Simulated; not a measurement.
# Cu_Al in AlN (P6_3mc), charge 0, part 3 of 3

How does the lattice of AlN (P6_3mc) respond to Cu_Al at charge 0, and which states lie at the filling edge? The model is a cell of 72 host atoms with 1 Al taken out and 1 Cu put in.

Plane-wave PAW DFT, r2SCAN; relaxation and single points of a defect supercell.

So far. Step 2 (Relaxing the atoms, r2SCAN): After 60 cycles the residual stands at 0.020, against 1.1 at cycle 31 and a least value of 0.011. The cap of 60 cycles in the input ended the loop.

### 4. Levels and charges at this geometry

Level of this step: plane-wave PAW DFT, r2SCAN; single point of a neutral defect supercell on the structure relaxed with r2SCAN; PAW set soft_1.

Defect states can disperse in a cell of this size, so the energy is taken again at a 2×2×2 shifted mesh, on the relaxed structure. This run also reports how far each state near the gap is spread.

The sampling is now a 2×2×2 shifted mesh.

q0.point/input.yaml reads:

```yaml
crystal:
  checkpoint: "../q0.relax_smeared.run"
  host: checkpoint
basis:
  ecutwfc: 500
  xc_grid: 2
hamiltonian:
  xc: r2scan
  pseudopotentials: { kind: paw, paw: { folder: soft_1 } }
kpoints:
  mp_grid: { grid: [2, 2, 2], shift: [0.5, 0.5, 0.5] }
scf:
  occupations: { method: fermi_dirac, width: 0.01 }
  max_iter: 60
output:
  forces: true
  eigenvalues: true
  charged_corrections:
    epsilon: [4.49, 4.49, 4.72]
    static_epsilon: [8.15, 8.15, 9.65]
    defect_position: [0.444444, 0.555556, 0.499602]
  eigenstates: { localisation: true }
  populations: true
  band_densities: [{ bands: [v1, v1] }, { bands: [c1, c1] }]
  write_density: true
  write_potential: true
  volumetric_format: npy
checkpoint:
  read: "../q0.relax_smeared.run"
  write: "../q0.point.run"
  compress: false
  write_wavefunctions: false
  write_every: 100000
```

Started as:

```
$ dft run input.yaml --threads 4 --pin off --max-ram 15073MiB --backend cpu --events-out ev --progress --plain --runs-dir out
```

Numbers of over 12 decimals in the logs are rounded to 6 here.

The log of the run:

```text
[...]
crystal.checkpoint: the structure is that of <dir>, a `relax` run, at its step 9: its result, under r2scan at a charge of 0 e; 72 atoms read, 0 with a starting moment; crystal.structure_sha256 for this input is
[...]
Crystal: 72 atoms, lattice volume = 748.907 Å³
Basis set: ecut = 500 eV, 18913 PW (Γ), exchange–correlation on 144×144×150 points (8 copies of the dense FFT grid, shifted against one another)
Bands: 224, of which v1, the nominal top of the filled ones, is band 152 counted from 1 (151 counted from 0)
Symmetry: 1 space group operations
[...]
k-points: 4 of 8 (time reversal used)
[...]
Stability of the state it starts from, as read at its close in the unpolarized treatment: not read negative (Ritz values of 1 − χ₀K, real part plus size of imaginary part, from 1.0 to 1.2, by its mixing steps under no symmetry)
[...]
SCF iter  12: F=-39509.424911 eV  HF=-39509.424911 eV  |F-HF|=1.92e-8  |Δ(HF+E_count)|=   3.31e-8  Δρ=2.31e-6  dr2=3.18e-8  dr2_τ=1.03e-9  ethr=3.29e-11  ⟨swp⟩=6.0  Hψ=4539  notcnv=0
SCF 1 converged in 12 iterations: F = -39509.424911 eV  dr2 = 3.18e-8
[...]
SCF converged after 12 iterations
Free energy (F): -39509.424911 eV
[...]
Internal energy: -39509.417394 eV  (E = F + TS)
E sigma→0 (E₀):  -39509.421152 eV
Entropy (-TS):   -0.007517 eV (-0.104 meV/atom)
Fermi energy:    7.754127 eV
[...]
--- Forces (eV/Å), atoms counted from 1 ---
  atom   1  Al     0.02469984    -0.02175616    -0.01693262
  atom   2  Al    -0.05043654     0.00284904    -0.01636309
  [... 6 atoms left out ...]
  atom   9  Al     0.01000162    -0.00664390     0.00658591
  [... 1 atom left out ...]
  atom  11  N     -0.07149678     0.08206417    -0.03279266
  [... 21 atoms left out ...]
  atom  33  Al     0.01306634    -0.01001403    -0.09171017
  atom  34  Cu    -0.00373182     0.00151562    -0.00836992
  atom  35  N      0.10695861    -0.05972164     0.13086115
  atom  36  N     -0.03366415     0.02079975     0.04117213
  atom  37  Al     0.01329073    -0.01295028     0.00308527
  [... 2 atoms left out ...]
  atom  40  N      0.06169944    -0.04301347     0.01570760
  atom  41  Al     0.00736239     0.00122058     0.01886895
  [... 1 atom left out ...]
  atom  43  N     -0.10769914     0.02172606    -0.04212960
  [... 29 atoms left out ...]
  max |Σ_I F_I| component: 1.19e-2 eV/Å
--- Band table (eV) ---
[...]
[... further k-points left out ...]
--- Löwdin populations: 72 sites ---
  site symbol       q [e]
     0     Al      1.8642
     1     Al      1.8752
  [... 6 atoms left out ...]
     8     Al      1.8884
  [... 1 atom left out ...]
    10      N      6.0393
  [... 21 atoms left out ...]
    32     Al      1.8844
    33     Cu     17.7787
    34      N      6.0539
    35      N      6.0668
    36     Al      1.8811
  [... 2 atoms left out ...]
    39      N      5.9750
    40     Al      1.8885
  [... 1 atom left out ...]
    42      N      6.0361
  [... 29 atoms left out ...]
  spilling = 0.008211 (of n_electrons = 304.000000)
--- Band densities, each state counted as filled ---
  window                                       electrons  max residual (eV)  cut levels
  bands: [v1, v1]                               2.000000             1.5e-9           0
  bands: [c1, c1]                               2.000000             4.5e-8           0
```

The job ended after 74 s (4 threads of Intel Xeon Platinum 8375C at 2.90GHz (Ice Lake), shared host; peak memory 4.2 GiB; 4.4 min of CPU time).

Under r2SCAN at a 2×2×2 shifted mesh the largest force component on this structure is 0.13 eV/Å, so it isn't at rest in these settings.

States next to the filling edge at the first k-point, on the run's own zero (eigenstates.tsv). The participation number counts the atoms that a state is spread over, of 72; bands count from 0.

```tsv
spin	band	energy (eV)	occupation	participation	largest share on	share
both	146	6.547	2.00	42.2	Cu34	0.06
both	147	6.588	2.00	30.8	Cu34	0.10
both	148	6.702	2.00	28.1	Cu34	0.11
both	149	6.756	2.00	29.9	Cu34	0.11
both	150	7.409	2.00	4.5	Cu34	0.41
both	151	7.731	1.82	5.0	Cu34	0.36
both	152	7.796	0.03	5.7	Cu34	0.35
both	153	12.979	0.00	67.3	Al1	0.02
both	154	13.008	0.00	65.3	Al38	0.03
both	155	13.119	0.00	69.2	N64	0.02
both	156	13.242	0.00	63.8	Al18	0.03
```

Valence electrons by atom (Löwdin), nearest atoms first, with the excess over far atoms of the same element, which can also hold differences between inequivalent host sites (the log counts sites from 0):

```tsv
atom	distance from the centre (Å)	electrons	excess
Cu34	0.10	17.779	-
N40	1.96	5.975	-0.092
N35	1.96	6.054	-0.013
N43	1.98	6.036	-0.031
N11	1.99	6.039	-0.027
Al37	3.03	1.881	0.017
Al41	3.06	1.889	0.024
Al9	3.06	1.888	0.024
```

Electrostatic potential energy in the ac plane at fractional y = 0.556, through the centre, with atoms of Al and N and Cu within 0.45 Å of it. With pseudopotentials it is smooth inside the atoms' cores, unlike the true potential.

Values in eV, 13 rows by 16 columns, each cell a mean:
```
  1  -1  -2   2   9   5  -2   0  -1   8   8  -2   1  -3   6   9
  9   6   7   9  10  10   7   6   9  10  10   8   6   7  10  10
  8   9   9   7   2   6   8   8   8   3   4   9   9   9   5   2
  3 -26 -21   4   1   4 -20 -30   0   1   2  -4 -29 -10   3   1
  7 -17 -13   8   9   9  -8 -16   6   9   9   0 -22  -5   9   9
  3  -2  -2   4  10   7 -12 -17   3  11   9   0  -1  -1   8  10
 -2   6   4  -1   9  -1 -37 -40 -12  10   7  -3  10  -1   4   9
  6  -1  -1   7  10   8  -6 -10   6  11  10   3  -2   1   9  10
  9  10  10   9   7   9  10  10  10   8   8  10  10  10   8   7
  6  -4  -3   5  -1   4   1  -5   5   0   1   5  -5   3   3  -1
  4 -31 -29   5   6   7 -20 -36  -3   6   6  -6 -37 -17   7   6
  8  -3  -2   8  10   9   1  -5   6  10  10   5  -6   2  10  10
 -2   3   2   0   9   3  -1   4  -3   8   7  -3   5  -2   5   9
```
Columns run along a (9.3 Å; values clipped at the 3rd and 97th percentile), rows up along c (10.0 Å). Atoms in or near the plane, at fractional coordinates: Al at (0.11, 0.50), N at (0.11, 0.19), Al at (0.11, 0.00), N at (0.11, 0.69), Cu at (0.44, 0.50), N at (0.44, 0.19), Al at (0.44, 0.00), N at (0.44, 0.70), Al at (0.78, 0.50), N at (0.78, 0.19), Al at (0.78, 0.00), N at (0.78, 0.69).

Valence density in the ac plane at fractional y = 0.556, through the centre, with atoms of Al and N and Cu within 0.45 Å of it. It is the smooth field of the valence electrons, not physical close to the nuclei.

Values in e/Å³, 13 rows by 16 columns, each cell a mean:
```
 0  0  0  0  0  0  0  0  0  0  0  0  0  0  0  0
 0  0  0  0  0  0  0  0  0  0  0  0  0  0  0  0
 0  0  0  0  0  0  0  0  0  0  0  0  0  0  0  0
 1  3  2  1  0  1  2  3  1  0  0  1  3  2  0  0
 1  2  2  0  0  0  1  2  1  0  0  1  2  1  0  0
 0  0  0  0  0  0  2  3  0  0  0  0  0  0  0  0
 0  0  0  0  0  1 18 29  2  0  0  0  0  0  0  0
 0  0  0  0  0  0  1  1  0  0  0  0  0  0  0  0
 0  0  0  0  0  0  0  0  0  0  0  0  0  0  0  0
 0  1  1  0  0  0  1  1  1  0  0  1  1  1  0  0
 1  3  3  1  0  0  2  3  1  0  0  1  3  2  0  0
 0  1  1  0  0  0  1  1  0  0  0  0  1  1  0  0
 0  0  0  0  0  0  0  0  0  0  0  0  0  0  0  0
```
Columns run along a (9.3 Å), rows up along c (10.0 Å). Atoms in or near the plane, at fractional coordinates: Al at (0.11, 0.50), N at (0.11, 0.19), Al at (0.11, 0.00), N at (0.11, 0.69), Cu at (0.44, 0.50), N at (0.44, 0.19), Al at (0.44, 0.00), N at (0.44, 0.70), Al at (0.78, 0.50), N at (0.78, 0.19), Al at (0.78, 0.00), N at (0.78, 0.69).

### 5. Results

* charge: 0
* total moment: none, the run has no spin polarisation
* energy over the lowest state of this charge, uncorrected: 0.55 eV
* energy gained in the first finished relaxation of this state as set up: 2.30 eV, from the randomly displaced start
* largest displacement from the ideal sites: 0.12 Å
* neighbours of Cu34: N 1.93, N 1.93, N 1.99, N 2.04, Al 3.01, Al 3.01, Al 3.03, Al 3.03, N 3.05 Å
* move of Cu34 off its site: 0.10 Å
* states at the filling edge: filled in part

At charge 0 the cell relaxes by 2.30 eV from its start (a figure that depends in part on that start) in its first finished relaxation; after the last one (r2SCAN) atoms stand up to 0.12 Å from the ideal sites. place-levels (r2SCAN) holds charge 0 at 2 μB (lowest) and 0 μB (0.55 eV over the lowest), and puts (+1/0) at 0.39 eV and (0/−1) at 1.46 eV above the valence top, with a gap of 4.88 eV. Another run of this charge, with another spin or start, lies 0.55 eV lower under r2SCAN at a 2×2×2 shifted mesh, so this is not the ground state. The energy fell by 2.297 eV from the randomly displaced start; against the sites as typed, N11 ends farthest off, by 0.12 Å, once the mean shift is taken out. Under r2SCAN at a 2×2×2 shifted mesh, some levels at the filling edge are filled in part, under a smearing of 0.01 eV. Fixed occupations did not converge here, and a width of 0.01 eV did. Limits: r2SCAN makes the gap too small and tends to spread out bound carriers; force components of up to 0.13 eV/Å remain in a run at the final settings.

[Logs are printed without paths, hosts, clocks, repeated set-up lines and the standing remarks that a program may print on its own settings, such as how far it seeks lower states.]

[Hosts, paths, dates, database ids (printed as entryN), source tags and the programs' standing remarks are cut or masked in the printed files.]

[A defect's name tells the site on which it was built; relaxed atoms can leave that site.]

[For some hosts the program warned that the k-mesh of the response run may be too coarse for force constants and the static dielectric constant; such warnings are not shown here.]
